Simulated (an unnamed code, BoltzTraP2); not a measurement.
## Band extrema and thermoelectric coefficients of MgS

Aim: where do the bands of MgS have their extrema, how heavy are electrons and holes, and what Seebeck coefficient follows?

Program: the unnamed code. Level of theory: DFT LDA, scalar-relativistic, plane waves, PAW. Results are calculated unless marked as measured.

Most raw output is cut from this account.

## (1) Set-up

It takes space group P6_3mc (No. 186, hexagonal). The conventional cell has a = 4.035 Å, b = 4.035 Å, c = 6.432 Å, α = 90.00°, β = 90.00°, γ = 120.00°. Mg has 4 S at 2.45 to 2.47 Å nearest. S has 4 Mg at 2.45 to 2.47 Å nearest. Farther neighbours and most contacts between anions are not listed.

Coordinates:

```cif
data_structure
_symmetry_space_group_name_H-M 'P 1'
_symmetry_Int_Tables_number 1
_cell_length_a 4.0346
_cell_length_b 4.0346
_cell_length_c 6.4323
_cell_angle_alpha 90.000
_cell_angle_beta 90.000
_cell_angle_gamma 120.000
_cell_volume 90.68
loop_
_atom_site_label
_atom_site_type_symbol
_atom_site_fract_x
_atom_site_fract_y
_atom_site_fract_z
_atom_site_occupancy
Mg1 Mg 0.66667 0.33333 0.49576 1
Mg2 Mg 0.33333 0.66667 0.99575 1
S3 S 0.33333 0.66667 0.37924 1
S4 S 0.66667 0.33333 0.87924 1
```

## (2) A first look on a coarse mesh

A coarse mesh with broad smearing shows cheaply whether there is a gap and how far the cell is from rest. The later settings follow from it.

Input file input.yaml:

```yaml
crystal:
  lattice:
    - [4.034622, 0.0, 0.0]
    - [-2.017311, 3.494085, 0.0]
    - [0.0, 0.0, 6.432294]
  atoms:
    - { symbol: Mg, position: [0.666667, 0.333333, 0.495755] }
    - { symbol: Mg, position: [0.333333, 0.666667, 0.995755] }
    - { symbol: S, position: [0.333333, 0.666667, 0.379244] }
    - { symbol: S, position: [0.666667, 0.333333, 0.879244] }
kpoints:
  mp_grid: { grid: [6, 6, 4] }
hamiltonian:
  xc: lda
scf:
  occupations: { method: gaussian, width: 0.1 }
output:
  forces: true
  stress: true
  eigenvalues: true
```

Launch:

```sh
> dft run input.yaml --threads 2 --pin off --max-ram 5120MiB --backend cpu --events-out ev --progress --plain --runs-dir out
```

Run time: 1.6 s. Hardware: 2 threads of Arm Neoverse V1, shared host; peak memory 0.33 GiB.

This step gave:

```yaml
free_energy: -5548.0223 eV
pressure: -2.077 GPa
energy_per_atom: -1387.0056 eV
volume_per_atom: 22.67 Å³
vbm_k: 0, 0, 0
cbm_k: 0, 0, 0
gap_on_the_ground_state_mesh: 3.150 eV
direct_gap_on_the_ground_state_mesh: 3.150 eV
```

Force by atom:

```csv
atom,x (eV/Å),y (eV/Å),z (eV/Å),size
Mg1,0.0000,0.0000,0.0516,0.0516
Mg2,0.0000,0.0000,0.0516,0.0516
S3,0.0000,0.0000,-0.0516,0.0516
S4,0.0000,0.0000,-0.0516,0.0516
```

The cell starts stretched (-2.1 GPa), and the mesh shows a gap of 3.15 eV.

## (3) Relaxation

Gaps and masses hang on the geometry, which is therefore relaxed at this level first.

Edit input.yaml of step 2 so:

```diff
@@ -15,3 +15,3 @@
 scf:
-  occupations: { method: gaussian, width: 0.1 }
+  occupations: { method: gaussian, width: 0.02 }
 output:
@@ -20 +20,6 @@
   eigenvalues: true
+relax:
+  adjacent_minimum: "off"
+  f_tol: 0.005
+  max_steps: 80
+  cell: { stress_tol: 0.05 }
```

Run time: 8.7 s. Hardware: 2 threads; peak memory 0.35 GiB.

Relaxation path:

```csv
step,energy less that of the first step (eV),largest force component (eV/Å),pressure (GPa),volume (Å³)
1,0.0000,0.0516,-2.08,90.68
2,-0.0202,0.0247,-0.63,88.37
3,-0.0222,0.0038,0.04,87.39
4,-0.0222,0.0024,0.00,87.45
5*,-0.0221,0.0024,0.00,87.45
```

Relaxation steps marked * repeat the geometry before them on a plane-wave basis chosen anew for their cell, so energy and pressure can jump there.

The run keeps the 12 symmetry operations that it works with, so distortions that break them were not tested.

```csv
"conventional cell, symmetrised",before,after,change
a (Å),4.035,3.985,-1.2 %
b (Å),4.035,3.985,-1.2 %
c (Å),6.432,6.358,-1.1 %
volume (Å³/atom),22.67,21.86,-3.6 %
```

Final coordinates:

```cif
data_structure
_symmetry_space_group_name_H-M 'P 1'
_symmetry_Int_Tables_number 1
_cell_length_a 3.9852
_cell_length_b 3.9852
_cell_length_c 6.3584
_cell_angle_alpha 90.000
_cell_angle_beta 90.000
_cell_angle_gamma 120.000
_cell_volume 87.45
loop_
_atom_site_label
_atom_site_type_symbol
_atom_site_fract_x
_atom_site_fract_y
_atom_site_fract_z
_atom_site_occupancy
Mg1 Mg 0.66667 0.33333 0.49659 1
Mg2 Mg 0.33333 0.66667 0.99659 1
S3 S 0.33333 0.66667 0.37841 1
S4 S 0.66667 0.33333 0.87841 1
```

This step gave:

| Item | Value |
| --- | --- |
| free energy | -5548.0444 eV |
| pressure | -1.39e-4 GPa |
| energy per atom | -1387.0111 eV |
| volume per atom | 21.86 Å³ |
| gap on the ground-state mesh | 3.346 eV |
| direct gap on the ground-state mesh | 3.346 eV |

The relaxation ends with a largest force component of 0.0024 eV/Å and a pressure of 0.00 GPa.

## (4) Tighter thresholds

The runs that follow take small differences, which need a base closer to rest than an ordinary relaxation gives.

Input file input.yaml:

```yaml
crystal:
  lattice:
    - [3.9852273247, 0.0, 0.0]
    - [-1.9926136624, 3.451308103, 0.0]
    - [0.0, 0.0, 6.3583701837]
  atoms:
    - { symbol: Mg, position: [0.6666666667, 0.3333333333, 0.4965855029] }
    - { symbol: Mg, position: [0.3333333333, 0.6666666667, 0.9965855029] }
    - { symbol: S, position: [0.3333333333, 0.6666666667, 0.3784134971] }
    - { symbol: S, position: [0.6666666667, 0.3333333333, 0.8784134971] }
kpoints:
  mp_grid: { grid: [6, 6, 4] }
hamiltonian:
  xc: lda
scf:
  occupations: { method: fixed }
output:
  forces: true
  stress: true
  eigenvalues: true
relax:
  adjacent_minimum: "off"
  f_tol: 0.001
  max_steps: 60
  cell: { stress_tol: 0.01 }
```

It took 6.9 s on 2 threads; peak memory 0.35 GiB; 13 s of CPU time.

Little changed from the start: no atom moved by 0.005 Å and no cell edge by 0.1 %.

This step gave:

| Property | Result |
| --- | --- |
| pressure | -2.25e-4 GPa |

## (5) Bands over the whole zone

A mesh of 18×18×10 points at fixed density shows where the extrema lie and feeds the interpolation.

Input file input.yaml:

```yaml
crystal:
  lattice:
    - [3.9849427083, 0.0, 0.0]
    - [-1.9924713542, 3.451061618, 0.0]
    - [0.0, 0.0, 6.3593168071]
  atoms:
    - { symbol: Mg, position: [0.6666666667, 0.3333333333, 0.49657772] }
    - { symbol: Mg, position: [0.3333333333, 0.6666666667, 0.99657772] }
    - { symbol: S, position: [0.3333333333, 0.6666666667, 0.37842128] }
    - { symbol: S, position: [0.6666666667, 0.3333333333, 0.87842128] }
kpoints:
  mp_grid: { grid: [6, 6, 4] }
  band_path:
    path:
      - [[0.0, 0.0, 0.0], [0.5, 0.0, 0.0], [0.33333333, 0.33333333, 0.0], [0.0, 0.0, 0.0], [0.0, 0.0, 0.5], [0.5, 0.0, 0.5], [0.33333333, 0.33333333, 0.5], [0.0, 0.0, 0.5]]
      - [[0.5, 0.0, 0.5], [0.5, 0.0, 0.0]]
      - [[0.33333333, 0.33333333, 0.5], [0.33333333, 0.33333333, 0.0]]
    npoints: 8
hamiltonian:
  xc: lda
scf:
  occupations: { method: gaussian, width: 0.01 }
  n_extra_bands: 10
output:
  eigenvalues: true
  boltztrap: { nscf_kmesh: [18, 18, 10] }
checkpoint:
  read: start.run
  write: ck
  compress: false
  write_wavefunctions: false
  write_every: 100000
```

Elapsed: 24 s, on 2 threads; peak memory 0.45 GiB.

Electronic bands along the path, in eV, zero at the Fermi level of the run; v1 is the highest filled band, c1 the lowest empty one:

```csv
point,v4,v3,v2,v1,c1,c2,c3,c4
Γ,-2.26,-1.82,-1.82,-1.67,1.67,2.89,5.68,5.68
halfway,-3.26,-2.66,-1.97,-1.96,3.23,3.70,4.77,5.49
M,-3.67,-2.97,-2.68,-2.15,2.84,3.34,4.02,5.67
halfway,-3.58,-3.42,-2.77,-2.63,3.19,3.83,4.70,5.76
K,-4.08,-3.11,-3.11,-3.11,2.90,5.21,5.63,5.63
halfway,-3.72,-2.78,-2.24,-2.06,3.79,4.35,4.53,4.67
Γ,-2.26,-1.82,-1.82,-1.67,1.67,2.89,5.68,5.68
halfway,-2.20,-2.20,-1.89,-1.89,2.39,3.04,5.64,5.64
A,-2.04,-2.04,-2.04,-2.04,3.16,3.16,5.83,5.83
halfway,-2.63,-2.63,-2.34,-2.34,3.53,3.53,5.02,5.02
L,-2.60,-2.60,-2.52,-2.52,2.77,2.77,4.47,4.47
halfway,-3.27,-3.27,-2.29,-2.29,3.34,3.34,4.86,4.86
H,-3.80,-3.80,-2.22,-2.22,3.97,3.97,4.54,4.54
halfway,-2.76,-2.76,-2.43,-2.43,3.76,3.76,5.14,5.14
A,-2.04,-2.04,-2.04,-2.04,3.16,3.16,5.83,5.83
jump to L,-2.60,-2.60,-2.52,-2.52,2.77,2.77,4.47,4.47
halfway,-3.22,-2.87,-2.41,-2.29,2.63,3.00,4.88,4.97
M,-3.67,-2.97,-2.68,-2.15,2.84,3.34,4.02,5.67
jump to H,-3.80,-3.80,-2.22,-2.22,3.97,3.97,4.54,4.54
halfway,-4.18,-3.34,-2.61,-2.61,3.43,4.62,4.62,5.14
K,-4.08,-3.11,-3.11,-3.11,2.90,5.21,5.63,5.63
```

On this path the gap is direct, 3.35 eV, with the valence top at Γ and the conduction bottom at Γ.

## (6) Locating the extrema

An extremum need not lie on a mesh point. Small steps around each candidate give slope and curvature, and a Newton step moves towards the true extremum.

input.yaml, the sections that differ from step 5:

```yaml
kpoints:
  mp_grid: { grid: [6, 6, 4] }
output:
  eigenvalues: true
  eigenstates:
    kpoints:
      - [0.0, -0.5, 0.3]
      - [0.031331532, -0.515665766, 0.3]
      - [0.0, -0.472866098, 0.3]
      - [0.0, -0.5, 0.35]
      - [0.022154738, -0.491890803, 0.3]
      - [0.022154738, -0.530263936, 0.3]
      - [0.022154738, -0.511077369, 0.335355339]
      - [0.022154738, -0.511077369, 0.264644661]
      - [0.0, -0.480813434, 0.335355339]
      - [0.0, -0.480813434, 0.264644661]
      - [-0.031331532, -0.484334234, 0.3]
      - [0.0, -0.527133902, 0.3]
      - [0.0, -0.5, 0.25]
      - [-0.022154738, -0.508109197, 0.3]
      - [-0.022154738, -0.469736064, 0.3]
      - [-0.022154738, -0.488922631, 0.264644661]
      - [-0.022154738, -0.488922631, 0.335355339]
      - [0.0, -0.519186566, 0.264644661]
      - [0.0, -0.519186566, 0.335355339]
# crystal, hamiltonian, scf, checkpoint: as in step 5
```

Wall time 3.8 s (2 threads); peak memory 0.33 GiB; 7.4 s of CPU time.

## (7) Locating the extrema

input.yaml, the sections that differ from step 6:

```yaml
output:
  eigenvalues: true
  eigenstates:
    kpoints:
      - [0.0, -0.5, 0.341354293]
      - [0.010443844, -0.505221922, 0.341354293]
      - [0.0, -0.490955366, 0.341354293]
      - [0.0, -0.5, 0.358020959]
      - [0.007384913, -0.497296934, 0.341354293]
      - [0.007384913, -0.510087979, 0.341354293]
      - [0.007384913, -0.503692456, 0.353139406]
      - [0.007384913, -0.503692456, 0.32956918]
      - [0.0, -0.493604478, 0.353139406]
      - [0.0, -0.493604478, 0.32956918]
      - [-0.010443844, -0.494778078, 0.341354293]
      - [0.0, -0.509044634, 0.341354293]
      - [0.0, -0.5, 0.324687626]
      - [-0.007384913, -0.502703066, 0.341354293]
      - [-0.007384913, -0.489912021, 0.341354293]
      - [-0.007384913, -0.496307544, 0.32956918]
      - [-0.007384913, -0.496307544, 0.353139406]
      - [0.0, -0.506395522, 0.32956918]
      - [0.0, -0.506395522, 0.353139406]
# crystal, kpoints, hamiltonian, scf, checkpoint: as in step 6
```

It took 3.7 s on 2 threads; peak memory 0.33 GiB; 7.2 s of CPU time.

## (8) Effective masses

The curvature is taken from levels at small steps around each extremum, in 13 directions and at two step lengths.

input.yaml, the sections that differ from step 7:

```yaml
output:
  eigenvalues: true
  eigenstates:
    kpoints:
      - [0.0, 0.0, 0.0]
      - [0.005073787, -0.002536893, 0.0]
      - [0.0, 0.004394028, 0.0]
      - [0.0, 0.0, 0.008096934]
      - [0.003587709, 0.001313193, 0.0]
      - [0.003587709, -0.004900902, 0.0]
      - [0.003587709, -0.001793854, 0.005725397]
      - [0.003587709, -0.001793854, -0.005725397]
      [... 151 more points cut here ...]
# crystal, kpoints, hamiltonian, scf, checkpoint: as in step 7
```

It took 15 s on 2 threads; peak memory 0.4 GiB; 31 s of CPU time.

This step gave:

```yaml
gap: 3.346 eV
least_direct_gap_at_the_extrema: 3.346 eV
```

Principal masses from central differences at 0.008 and 0.03 1/Å; none where several bands meet, where no mass tensor could be fitted or where the gap at the point is too small for a parabola. Band extrema:

```csv
band,point,k1,k2,k3,valleys in the zone,degeneracy,E - E_VBM (eV),direct gap there (eV),m1 (m_e),m2 (m_e),m3 (m_e),DOS mass of one valley (m_e),conductivity mass (m_e),non-parabolicity (1/eV)
conduction,Γ,0,0,0,1,1,3.346,3.346,0.244,0.253,0.253,0.25,0.25,-
conduction,"(0,-0.5,0.34)",0,-0.5,0.3412,6,1,4.221,4.903,0.354,0.39,0.979,0.513,0.468,-
valence,Γ,0,0,0,1,1,0,3.346,0.24,3.47,3.47,1.43,0.633,-
```

Cartesian directions of the cell. Directional masses, by row:

```csv
band,point,branch from the edge,offset from the edge (eV),m along 100 (m_e),m along 010 (m_e),m along 001 (m_e),m along 110 (m_e),m along 101 (m_e),m along 011 (m_e),m along 111 (m_e)
conduction,Γ,1,0,0.253,0.253,0.244,0.253,0.248,0.248,0.25
conduction,"(0,-0.5,0.34)",1,0,0.39,0.974,0.353,0.559,0.371,0.521,0.468
valence,Γ,1,0,3.28,3.28,0.239,3.28,0.446,0.446,0.648
```

The refined gap is 3.346 eV, within a few meV of the value on the ground-state mesh.

(Part 1 of 2 ends here.)

[Launcher and loader lines and one remark on files are left out of these logs.]

[Logs are printed without paths, hosts, clocks, repeated set-up lines and the standing remarks that a program may print on its own settings, such as how far it seeks lower states.]

[Hosts, paths, dates, database ids (printed as entryN), source tags and the programs' standing remarks are cut or masked in the printed files.]
